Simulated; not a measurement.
# MgI2 (layers cut from the bulk crystal): band gap by G0W0 on PBE, part 2 of 2

How far does one-shot GW move the PBE gap of MgI2 (layers cut from the bulk crystal)?

PBE, then G0W0 on it, plane waves, PAW. Known limits of the many-body steps: not at the basis limit; coarse mesh for a sheet; no spin-orbit coupling.

So far. Step 3 (The PBE band structure): The gap is indirect, with the least direct gap 0.31 eV higher.

## (4) The quasiparticle correction

Now the one-shot GW correction: screening in the RPA, then the self-energy of the levels asked for. This step takes PAW set soft_1 files.

This step: G0W0 on PBE, plane waves, PAW; PAW set soft_1.

The input, input.yaml:

```yaml
crystal:
  lattice:
    - [4.128293929, 0.0, 0.0]
    - [-2.0641469645, 3.5752074168, 0.0]
    - [0.0, 0.0, 57.3]
  atoms:
    - { symbol: I, position: [0.6666666667, 0.3333333333, 0.3513382712] }
    - { symbol: Mg, position: [0.0, 0.0, 0.3806744488] }
    - { symbol: I, position: [0.3333333333, 0.6666666667, 0.4099467153] }
    - { symbol: I, position: [0.6666666667, 0.3333333333, 0.470761918] }
    - { symbol: Mg, position: [0.0, 0.0, 0.5] }
    - { symbol: I, position: [0.3333333333, 0.6666666667, 0.529238082] }
    - { symbol: I, position: [0.6666666667, 0.3333333333, 0.5900532847] }
    - { symbol: Mg, position: [0.0, 0.0, 0.6193255512] }
    - { symbol: I, position: [0.3333333333, 0.6666666667, 0.6486617288] }
  periodic: [true, true, false]
kpoints:
  mp_grid: { grid: [6, 6, 1] }
hamiltonian:
  xc: pbe
  pseudopotentials: { kind: paw, paw: { folder: soft_1 } }
scf:
  occupations: { method: fixed }
  convergence: { dr2_threshold: 1.0e-10 }
gw:
  n_empty_bands: 1006
  ecut_chi: 65.0
  qp_bands: [v3, c3]
  qp_kpoints: band_edges
  screening: { model: contour_deformation }
```

Run with:

```bash
$ dft run input.yaml --threads 3 --pin off --max-ram 92160MiB --backend cuda --events-out ev --progress --plain --runs-dir out --devices 1 --max-vram 13GiB
```

Numbers of over 12 decimals in the logs are rounded to 6 here.

Output:

```text
GPUs: using 1 of 1 available (devices: 1).
[...]
GPU FFT provider: cuFFT
GPU libraries: cuBLAS 13.8.2, cuFFT 12.4.0, cuSOLVER 12.3.4
Crystal: 9 atoms, lattice volume = 845.720 Å³
Basis set: ecut = 420 eV, 16331 PW (Γ)
Bands: 80, of which v1, the nominal top of the filled ones, is band 66 counted from 1 (65 counted from 0)
Symmetry: 12 space group operations
[...]
k-points: 7 of 36
[...]
GPU buffer pool allocated for 345600 grid points (all kernels)
[...]
SCF iter  12: F=-50858.960078 eV  HF=-50858.960078 eV  |F-HF|=5.38e-10  |Δ(HF+E_count)|=  3.64e-11  Δρ=3.55e-8  dr2=1.32e-11  ethr=1.00e-12  ⟨swp⟩=32.0  Hψ=4239  notcnv=0
SCF 1 converged in 12 iterations: F = -50858.960078 eV  dr2 = 1.32e-11
[...]
the band table was solved once the SCF had ended and its energy, with any forces and stress, was formed, with the checks that follow a solve (2874 applications of the Hamiltonian). They found nothing against the state; the energy, forces and stress were not computed again (output.eigenvalues in the input reference)
[...]
G₀W₀ screening: q 1/7
[... further progress lines ...]
SCF converged after 12 iterations
Free energy (F): -50858.960078 eV
[...]
Internal energy: -50858.960078 eV  (E = F + TS)
E sigma→0 (E₀):  -50858.960078 eV
Fermi energy:    -6.325795 eV
[...]
--- Band table (eV; the first three rows and the last of 7) ---
  k-point 0: bands = [... 62 lower, -6.3510, -6.3510, -6.3258, -6.3258, -2.4255, -2.1171, -1.7202 (-1.7202°), -1.4351 (-1.4351°), ... 10 higher]
  k-point 1: bands = [... 62 lower, -6.5178, -6.4944, -6.4439, -6.3965, -1.6591 (-1.6591°), -1.5783 (-1.5783°), -1.4603 (-1.4603°), -0.8459 (-0.8459°), ... 10 higher]
  k-point 2: bands = [... 62 lower, -6.7963, -6.7903, -6.6986, -6.6285, -2.4001, -2.2434, -2.1373, -1.1019, ... 10 higher]
  k-point 6: bands = [... 62 lower, -7.1676, -7.1676, -6.9282, -6.9282, -2.2837, -1.9577, -1.5968, -0.3846, ... 10 higher]
  ° read free of the cell's end (the report's vacuum.weakly_bound_levels)
--- G₀W₀: contour deformation, 6 samples at zero and on the imaginary axis and 1 off it, 36 q-points, 1006 empty bands' worth ---
  eigenvalues of the whole cell's RPA ε∞ on this k-mesh (on a slab, of 1 + 4πα/V) = 1.2609, 2.1455, 2.1455; static W/v taken at q = 0 is 0.564285
  bands read: the sum over 1072 bands ends inside a degenerate multiplet in 1 slot, whose members it reads at an even weight; the widest, k=6: bands 1072 to 1073 (counted from 1) at 1/2 each
  gw.qp_kpoints: band_edges: 6 of 7 stored k-points solved, in 1 pass; an edge of the gap read off the rows below is read off those points alone
    valence top: of the k-points left out ik 5 came nearest to being solved in a further pass, in band 66 (counted from 1, as in the quasiparticle table): it holds the edge there only if its correction is more favourable than any solved in that band by at least 0.530 eV; those differ by 0.077 eV
    conduction bottom: of the k-points left out ik 5 came nearest to being solved in a further pass, in band 67 (counted from 1, as in the quasiparticle table): it holds the edge there only if its correction is more favourable than any solved in that band by at least 0.592 eV; those differ by 0.153 eV
    ik  band        ε_KS         Σx   Σc(E_QP)       V_xc       Z   E_QP_lin       E_QP  E_QP is
     0    64     -6.3510   -17.7512     1.6493   -15.0515  0.7956    -7.4162    -7.4013  root
     0    65     -6.3258   -17.7687     1.6624   -15.0875  0.7964    -7.3580    -7.3445  root
     0    66     -6.3258   -17.7687     1.6624   -15.0875  0.7964    -7.3580    -7.3445  root
     0    67     -2.4255    -7.0727    -3.2716   -11.1124  0.8265    -1.6514    -1.6574  root
     0    68     -2.1171    -6.9880    -3.2099   -11.0182  0.8260    -1.2893    -1.2968  root
     0    69     -1.7202    -7.2491    -3.3838   -11.4767  0.8200    -0.8682    -0.8764  root
     1    64     -6.4944   -17.5709     1.7359   -14.8009  0.7947    -7.5428    -7.5284  root
     1    65     -6.4439   -17.6760     1.6776   -14.9388  0.7947    -7.5189    -7.5035  root
     1    66     -6.3965   -17.7292     1.6884   -15.0194  0.7957    -7.4316    -7.4179  root
     1    67     -1.6591    -7.6374    -3.4272   -11.9337  0.8143    -0.7811    -0.7900  root
     1    68     -1.5783    -7.3986    -3.3773   -11.6698  0.8150    -0.6746    -0.6844  root
     1    69     -1.4603    -7.3798    -3.4836   -11.7425  0.8122    -0.5717    -0.5813  root
     2    64     -6.7903   -17.2954     1.8125   -14.4069  0.7919    -7.8829    -7.8663  root
     2    65     -6.6986   -17.4701     1.7464   -14.6296  0.7921    -7.8100    -7.7927  root
     2    66     -6.6285   -17.5465     1.7512   -14.7444  0.7935    -7.6946    -7.6793  root
     2    67     -2.4001    -6.5863    -3.3186   -10.6649  0.8158    -1.6337    -1.6401  root
     2    68     -2.2434    -6.5330    -3.3178   -10.6554  0.8147    -1.4313    -1.4388  root
     2    69     -2.1373    -6.4273    -3.3846   -10.5796  0.8144    -1.3629    -1.3697  root
     3    64     -6.9320   -17.2959     1.8395   -14.3574  0.7900    -8.0488    -8.0309  root
     3    65     -6.8270   -17.3831     1.7825   -14.4896  0.7908    -7.9563    -7.9380  root
     3    66     -6.7499   -17.4630     1.7847   -14.6118  0.7922    -7.8326    -7.8165  root
     3    67     -2.7366    -6.5428    -3.2492   -10.5253  0.8176    -1.9977    -2.0033  root
     3    68     -2.7179    -6.3920    -3.2000   -10.3521  0.8179    -1.9516    -1.9578  root
     3    69     -2.6460    -6.4239    -3.2402   -10.4015  0.8171    -1.9027    -1.9085  root
     4    64     -6.8741   -17.1651     1.8013   -14.2500  0.7914    -8.0062    -7.9879  root
     4    65     -6.7045   -17.3950     1.7700   -14.5297  0.7925    -7.8171    -7.7998  root
     4    66     -6.6055   -17.5135     1.7731   -14.6897  0.7935    -7.6714    -7.6561  root
     4    67     -1.5897    -7.6443    -3.4979   -12.0264  0.8074    -0.6958    -0.7055  root
     4    68     -1.5312    -7.6164    -3.4865   -12.0409  0.8062    -0.5817    -0.5932  root
     4    69     -1.5018    -7.5097    -3.5334   -11.9570  0.8058    -0.5771    -0.5880  root
     6    64     -7.1676   -17.0262     1.8847   -13.9697  0.7872    -8.3612    -8.3393  root
     6    65     -6.9282   -17.2993     1.8470   -14.3564  0.7902    -8.0419    -8.0241  root
     6    66     -6.9282   -17.2993     1.8470   -14.3564  0.7902    -8.0419    -8.0241  root
     6    67     -2.2837    -6.4362    -3.2739   -10.4408  0.8155    -1.5471    -1.5530  root
     6    68     -1.9577    -6.8364    -3.3219   -11.0032  0.8117    -1.1042    -1.1129  root
     6    69     -1.5968    -7.4557    -3.4852   -11.8530  0.8062    -0.6739    -0.6847  root
```

Run time: 87 s. Hardware: 1 × NVIDIA H100 80GB HBM3 (shared by 6 runs) with 3 threads of AMD EPYC 7R13 (Zen 3), shared host; peak memory 4.8 GiB; 2.3 min of CPU time.

This step gave:

- bands summed: 1072
- plane waves in the screening matrix: 1029
- q-points in the mesh: 36
- G0W0 gap on the mesh: 5.341 eV
- k of the valence top: 0, 0, 0
- k of the conduction bottom: 0, -0.5, 0
- starting gap on the mesh: 3.589 eV
- Z at the valence top: 0.7964
- Z at the conduction bottom: 0.8176
- least direct G0W0 gap on the computed points: 5.687 eV

The gap on the mesh goes from 3.59 eV to 5.34 eV, a correction of +1.75 eV. Between the two edge states, bare exchange in place of the xc potential would open the gap by 6.66 eV, and correlation takes back 4.91 eV.

Limits: finite bands, cutoff and mesh; coarse mesh for a sheet; no spin-orbit coupling. v1 is the top filled band, c1 the lowest empty one. Levels before and after the correction, in eV, zero at the valence-band top of each column:

|  | conduction bottom | valence top |
| --- | --- | --- |
| Kohn-Sham | 3.59 | 0.00 |
| G0W0 | 5.34 | 0.00 |

|  | level | occupation | energy (eV) |
| --- | --- | --- | --- |
| Kohn-Sham | Γ v3 | 2 | -0.025 |
| Kohn-Sham | Γ v2-v1 | 2 | 0.000 |
| Kohn-Sham | Γ c1 | 0 | 3.900 |
| Kohn-Sham | Γ c2 | 0 | 4.209 |
| Kohn-Sham | Γ c3 | 0 | 4.606 |
| Kohn-Sham | (0 -0.5 0) v3 | 2 | -0.606 |
| Kohn-Sham | (0 -0.5 0) v2 | 2 | -0.501 |
| Kohn-Sham | (0 -0.5 0) v1 | 2 | -0.424 |
| Kohn-Sham | (0 -0.5 0) c1 | 0 | 3.589 |
| Kohn-Sham | (0 -0.5 0) c2 | 0 | 3.608 |
| Kohn-Sham | (0 -0.5 0) c3 | 0 | 3.680 |
| G0W0 | Γ v3 | 2 | -0.057 |
| G0W0 | Γ v2-v1 | 2 | 0.000 |
| G0W0 | Γ c1 | 0 | 5.687 |
| G0W0 | Γ c2 | 0 | 6.048 |
| G0W0 | Γ c3 | 0 | 6.468 |
| G0W0 | (0 -0.5 0) v3 | 2 | -0.686 |
| G0W0 | (0 -0.5 0) v2 | 2 | -0.593 |
| G0W0 | (0 -0.5 0) v1 | 2 | -0.472 |
| G0W0 | (0 -0.5 0) c1 | 0 | 5.341 |
| G0W0 | (0 -0.5 0) c2 | 0 | 5.387 |
| G0W0 | (0 -0.5 0) c3 | 0 | 5.436 |

How the two edges are built up, in eV (the quasiparticle level is the starting level plus Σx plus Σc less Vxc):

| run | edge | start | Σx | Σc | Vxc | Z | QP |
| --- | --- | --- | --- | --- | --- | --- | --- |
| G0W0 | valence top | -6.33 | -17.77 | 1.66 | -15.09 | 0.80 | -7.34 |
| G0W0 | conduction bottom | -2.74 | -6.54 | -3.25 | -10.53 | 0.82 | -2.00 |

## (5) Spin-orbit coupling

The many-body steps leave out spin-orbit coupling, so its effect is taken from a two-component run, with twice the bands.

This step: DFT, PBE with spin-orbit coupling, plane waves, PAW; PAW set soft_1.

input.yaml, as its differences from that of step 4:

```diff
@@ -18,13 +18,17 @@
   mp_grid: { grid: [6, 6, 1] }
+  band_path:
+    path: [[0.0, 0.0, 0.0], [0.5, 0.0, 0.0], [0.3333333333, 0.3333333333, 0.0]]
+    npoints: 1
 hamiltonian:
   xc: pbe
-  pseudopotentials: { kind: paw, paw: { folder: soft_1 } }
+  pseudopotentials: { kind: paw_fr, paw: { folder: soft_1 } }
 scf:
   occupations: { method: fixed }
-  convergence: { dr2_threshold: 1.0e-10 }
-gw:
-  n_empty_bands: 1006
-  ecut_chi: 65.0
-  qp_bands: [v3, c3]
-  qp_kpoints: band_edges
-  screening: { model: contour_deformation }
+  n_extra_bands: 14
+magnetization:
+  noncollinear: true
+  spin_orbit: true
+output:
+  eigenvalues: true
+  forces: true
+  stress: true
```

Output:

```text
[...]
GPUs: using 1 of 1 available (devices: 1).
[...]
non-collinear run that drives no moment, with spin-orbit: no starting moment large enough to seed its density (crystal.atoms[].spin), no starting occupations that ask for one, no magnetisation constraint and no magnetic field, so the semilocal B_xc is pinned to zero
[...]
GPU FFT provider: cuFFT
GPU libraries: cuBLAS 13.8.2, cuFFT 12.4.0, cuSOLVER 12.3.4
Crystal: 9 atoms, lattice volume = 845.720 Å³
Basis set: ecut = 420 eV, 16331 PW (Γ), exchange–correlation on 60×60×768 points (8 copies of the dense FFT grid, shifted against one another)
Bands: 146, of which v1, the nominal top of the filled ones, is band 132 counted from 1 (131 counted from 0)
Symmetry: 12 space group operations + 12 with time reversal
[...]
k-points: 7 of 36
Projection manifold: j_resolved (fully-relativistic pseudo-atomic orbitals)
[...]
GPU buffer pool allocated for 345600 grid points (all kernels)
[...]
SCF iter   1: F=—  HF=-50877.657221 eV  |F-HF|=—  |Δ(HF+E_count)|=         —  Δρ=9.91e-3  dr2=1.59e0  dr2_m=0.00e0 (ungated)  ethr=1.24e-3  |M|=0.00e0 ∫|m|=0.00e0 μB  |m|>n=0.0e0 m-floor=0.0e0 τ_xc=0.0e0  β_m=0.30  ⟨swp⟩=2.0  Hψ=3195  notcnv=0  defer=68
[...]
spin=Noncollinear: Resta preconditioning applied to the charge; magnetization (m_x, m_y, m_z) channels mix plain (no charge-response kernel on spin).
[...]
site 6: m = (+0.0000, +0.0000, +0.0000) μB, |m| = 0.0000 μB  (R = 1.20 Å)
  site 7: m = (+0.0000, +0.0000, +0.0000) μB, |m| = 0.0000 μB  (R = 1.20 Å)
  site 8: m = (+0.0000, +0.0000, +0.0000) μB, |m| = 0.0000 μB  (R = 1.20 Å)
Free energy (F): -50877.294019 eV
[...]
Internal energy: -50877.294019 eV  (E = F + TS)
E sigma→0 (E₀):  -50877.294019 eV
Fermi energy:    -5.959880 eV
[...]
--- Forces (eV/Å), atoms counted from 1 ---
  atom   1  I      0.00000000    -0.00000000    -0.11113693
  atom   2  Mg    -0.00000000     0.00000000    -0.02662789
  atom   3  I      0.00000000     0.00000000     0.00242035
  atom   4  I      0.00000000    -0.00000000    -0.01617981
  atom   5  Mg    -0.00000000     0.00000000     0.00000000
  atom   6  I     -0.00000000     0.00000000     0.01617981
  atom   7  I     -0.00000000    -0.00000000    -0.00242035
  atom   8  Mg     0.00000000    -0.00000000     0.02662789
  atom   9  I      0.00000000     0.00000000     0.11113693
  max |Σ_I F_I| component: 1.16e-17 eV/Å
--- 2D stress c σ (N/m, compression-positive) ---
        3.154050       0.000000       0.000000
        0.000000       3.154050       0.000000
        0.000000       0.000000       0.000000
  P = ½ c Tr σ = 3.1541 N/m
--- Band table (eV; the first three rows and the last of 7) ---
  k-point 0: bands = [... 128 lower, -5.9863, -5.9863, -5.9599, -5.9599, -2.4128, -2.4128, -2.1037, -2.1037, ... 10 higher]
  k-point 1: bands = [... 128 lower, -6.2447, -6.2447, -6.1051, -6.1051, -1.6485 (-1.6485°), -1.6485 (-1.6485°), -1.5687 (-1.5687°), -1.5687 (-1.5687°), ... 10 higher]
  k-point 2: bands = [... 128 lower, -6.4695, -6.4695, -6.3805, -6.3805, -2.3902, -2.3902, -2.2336, -2.2336, ... 10 higher]
  k-point 6: bands = [... 128 lower, -6.9812, -6.9812, -6.7910, -6.7910, -2.2806, -2.2806, -1.9561, -1.9561, ... 10 higher]
  ° read free of the cell's end (the report's vacuum.weakly_bound_levels)
[key lines of the parts left out:]
SCF converged after 9 iterations
Magnetization: |M| = 0.0000 μB,  M = (+0.0000, +0.0000, +0.0000) μB
```

The job ended after 12 s (1 × NVIDIA H100 80GB HBM3 (shared by 6 runs) with 3 threads; peak memory 1.4 GiB; 18 s of CPU time).

Numbers from this step:

| Quantity | Value |
| --- | --- |
| gap | 3.234 eV |
| valence top at | Γ |
| conduction bottom at | M |
| least direct gap | 3.547 eV |
| cell height | 57.30 Å |
| thickness between outer atoms | 17.04 Å |
| ionisation potential (top face) | 5.960 eV |
| electron affinity (top face) | 2.726 eV |

The gap stands −0.36 eV against PBE.

With spin-orbit coupling the PBE gap goes from 3.589 eV to 3.234 eV, a change of −0.355 eV, read at the same corners and edge points and on the mesh. Added to the G0W0 gap, 5.341 eV, it gives 4.986 eV.

## (6) Results

```
PBE gap                    : 3.59 eV, indirect
G0W0 gap on the mesh       : 5.34 eV, from k = Γ to k = (0.000, -0.500, 0.000)
with the spin-orbit change : 4.99 eV
GW settings                : 6×6×1 mesh, 1006 empty bands, screening to 65 eV, PAW set soft_1 files
known limits               : not at the basis limit; coarse mesh for a sheet
```

**Reading.** G0W0 changes the gap by +1.75 eV, from 3.59 eV to 5.34 eV on the mesh: the valence edge shifts by −1.02 eV and the conduction edge by +0.73 eV on the run's own scale; in a sheet such absolute shifts are far from their band limit. Z is 0.80 and 0.82 at the edges, as usual for well-defined quasiparticles. The GW step took 87 s, about 7.7 times the 11 s of the PBE step. The run is at finite bands, cutoff and mesh; with a second rung (480 bands and 36 eV gave 5.21 eV, 1072 bands and 65 eV 5.34 eV), a line in one over the bands estimates the limit at 5.44 eV on this mesh. The mesh in the plane is coarse for a sheet; gap and any exciton binding can still move on denser ones.

[Paths, hosts, dates, memory and timing lines, banners, echoed tables and standing remarks are left out of the program output.]

[Logs are printed without paths, hosts, clocks, repeated set-up lines and the standing remarks that a program may print on its own settings, such as how far it seeks lower states.]

[Runs of the session that timed out or met a known fault of the program may be left out.]

[Cells called generated may have been cut or substituted from an entry of the Crystallography Open Database or the Materials Project.]

[Hosts, paths, dates, database ids (printed as entryN), source tags and the programs' standing remarks are cut or masked in the printed files.]
